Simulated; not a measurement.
# Calculated records

## How settings change the result for liquid tetramethoxysilane at 280 K (105 atoms)

The cell holds 105 atoms: 20 C, 20 O, 5 Si and 60 H. Its edges and angles: a = 10.706 Å, b = 10.706 Å, c = 10.706 Å, α = 90.0°, β = 90.0°, γ = 90.0°. 5 tetramethoxysilane placed at random, at 1.03 g/cm^3; overlaps pushed apart, then 10 ps at 430 K with MMFF94 bonds, angles, torsions, charges and radii (Halgren, J. Comput. Chem. 17, 490 (1996)) in harmonic and 12-6 forms. Snapshot after 20 ps at 280 K and fixed volume.

```yaml
method: Kohn-Sham DFT, PBE+D3(BJ), PAW (set soft_2), plane waves (and 3 further levels or steps)
program: unnamed code
settings_of_one_run: cutoff 420 eV, 1×1×1 k-mesh, Fermi-Dirac occupations, smearing width 0.05 eV
cost: 6 runs, 3.7 min in all on 4 threads of Arm Neoverse V2, shared host (the runs of this entry)
notes: One k-point samples the zone, so gaps and level spacings can miss the band edges. The program’s warnings: xc potential rough in thin density. Between filled and empty levels lie 5.14 eV (at Γ alone); a semilocal functional tends to put such gaps too low. In a disordered cell it changes from sample to sample and from frame to frame. The pressure of 1.7 GPa is that of one thermal frame, in which the classical model’s bond lengths enter as well as the volume, without the kinetic term and with the strain of bonds inside molecules.
free_energy_per_atom: -195.3869 eV/atom
pressure: 1.711 GPa
r_m_s_force_component: 0.7854 eV/Å
spacing_of_highest_filled_and_lowest_empty_level: 5.136 eV
wall_time_of_the_6_dft_runs: 3.7 min
```

No finished run tests a higher cutoff or a denser k-mesh on its own, so convergence there is open. Of the numerical variants, cutoff 200 eV (83 %) lies over 1 %. Among the changes of functional, dispersion, potentials or spin set against this reference, functional HSE06+D3(BJ) moves the forces most, by 200 meV/Å r.m.s. (26 %).

[Logs are printed without paths, hosts, clocks, repeated set-up lines and the standing remarks that a program may print on its own settings, such as how far it seeks lower states.]

[Hosts, paths, dates, database ids (printed as entryN), source tags and the programs' standing remarks are cut or masked in the printed files.]

[The MMFF94 radii named for the starting cell were scaled by 0.96; in molecules described by MMFF94, hydrogen bound to N, O or S took a small fixed 12-6 site in their place.]
